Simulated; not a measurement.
## TiPt, mode at q = (0.25, 0.25, 0.25) of 102.9i cm⁻¹, pattern of space group no. 166: energy from the parent against largest atomic shift, fitted and tested on a withheld row

System: TiPt, mode at q = (0.25, 0.25, 0.25) of 102.9i cm⁻¹, pattern of space group no. 166, 4 Ti and 4 Pt in the cell. Cell as run: a = 4.440, b = 4.440, c = 7.691 Å, angles 73.2, 73.2, 60.0°, 8 atoms. From the study “TiPt (Pm-3m): following an unstable mode”.

Method: DFT PBEsol, scalar-relativistic, plane waves, PAW; PAW set soft_1. Settings shared by all rows: cutoff 420 eV, Methfessel-Paxton occupations, smearing width 0.2 eV. Each path keeps the symmetry of its pattern, so a lower phase may lie along a pattern not tried. Spin-orbit coupling is left out, which can matter for the heavy elements here. A phonon run warned that its eigensolver left some bands unconverged in a pass.

Computed values, one withheld:

```tsv
largest atomic shift (Å)	energy from the parent (meV/atom)
0	0.00
0.04	-2.25
0.08	?
0.14	-21.32
0.22	-32.82
0.32	-20.80
0.45	51.71
```

Choose a law, fit it, and give the withheld energy from the parent (largest atomic shift = 0.08 Å).

**Law.** Measured from the parent, where it is zero, the energy is expanded in even powers of the amplitude, as for a mode whose two signs are alike. In symbols, E = c2 u² + c4 u⁴ + c6 u⁶, with energy from the parent in meV/atom.

**Fit.** Least squares on 5 rows gives c2 = -1286.76, c4 = 13659.5 and c6 = -29849.5.

```tsv
largest atomic shift (Å)	computed	fit	computed − fit
0.04	-2.25	-2.024	-0.226
0.14	-21.32	-20.198	-1.122
0.22	-32.82	-33.665	0.845
0.32	-20.80	-20.585	-0.215
0.45	51.71	51.693	0.017
```

The quadratic term is negative, so the parent is unstable along this mode; the fit's minimum lies at u = 0.241 Å, 34.5 meV/atom down.

**Prediction.** At largest atomic shift = 0.08 Å the law predicts -7.684 meV/atom. The computed value is -8.48 meV/atom, 0.796 below the prediction. The row lies between fitted rows, so this is an interpolation. The miss is about equal to the rms residual of the fit, 0.644.

Wall times in the study that this comes from, which may hold more runs than are used here (PBEsol, TiPt, cutoff 420 eV), all on 4 threads of Arm Neoverse V2, shared host:

| run | atoms | k-mesh | q-mesh | runs | wall time |
| --- | --- | --- | --- | --- | --- |
| SCF | 2 | 6×6×6 | – | 1 | 0.44 s |
| cell relaxation | 2 | 6×6×6 | – | 1 | 1.7 s |
| cell relaxation | 2 | 14×14×14 | – | 1 | 4.3 s |
| cell relaxation | 2 | 16×16×16 | – | 1 | 5 s |
| DFPT phonons | 2 | 16×16×16 | – | 1 | 18 s |
| DFPT phonons | 2 | 16×16×16 | 4×4×4 | 3 | 9 to 9.8 min each |
| SCF | 2 | 16×16×16 | – | 2 | 1.4 to 1.5 s each |
| SCF | 4 | 14×10×10 | – | 18 | 5.7 to 14 s each |
| cell relaxation | 4 | 14×10×10 | – | 3 | 82 s to 2.7 min each |
| cell relaxation | 4 | 10×16×10 | – | 2 | 32 s each |
| DFPT phonons | 4 | 10×16×10 | – | 2 | 2 to 2.1 min each |
| cell relaxation | 4 | 10×10×16 | – | 1 | 28 s |
| DFPT phonons | 4 | 10×10×16 | – | 1 | 2.9 min |
| SCF | 8 | 10×10×10 | – | 7 | 16 to 21 s each |

[Logs are printed without paths, hosts, clocks, repeated set-up lines and the standing remarks that a program may print on its own settings, such as how far it seeks lower states.]

[Hosts, paths, dates, database ids (printed as entryN), source tags and the programs' standing remarks are cut or masked in the printed files.]
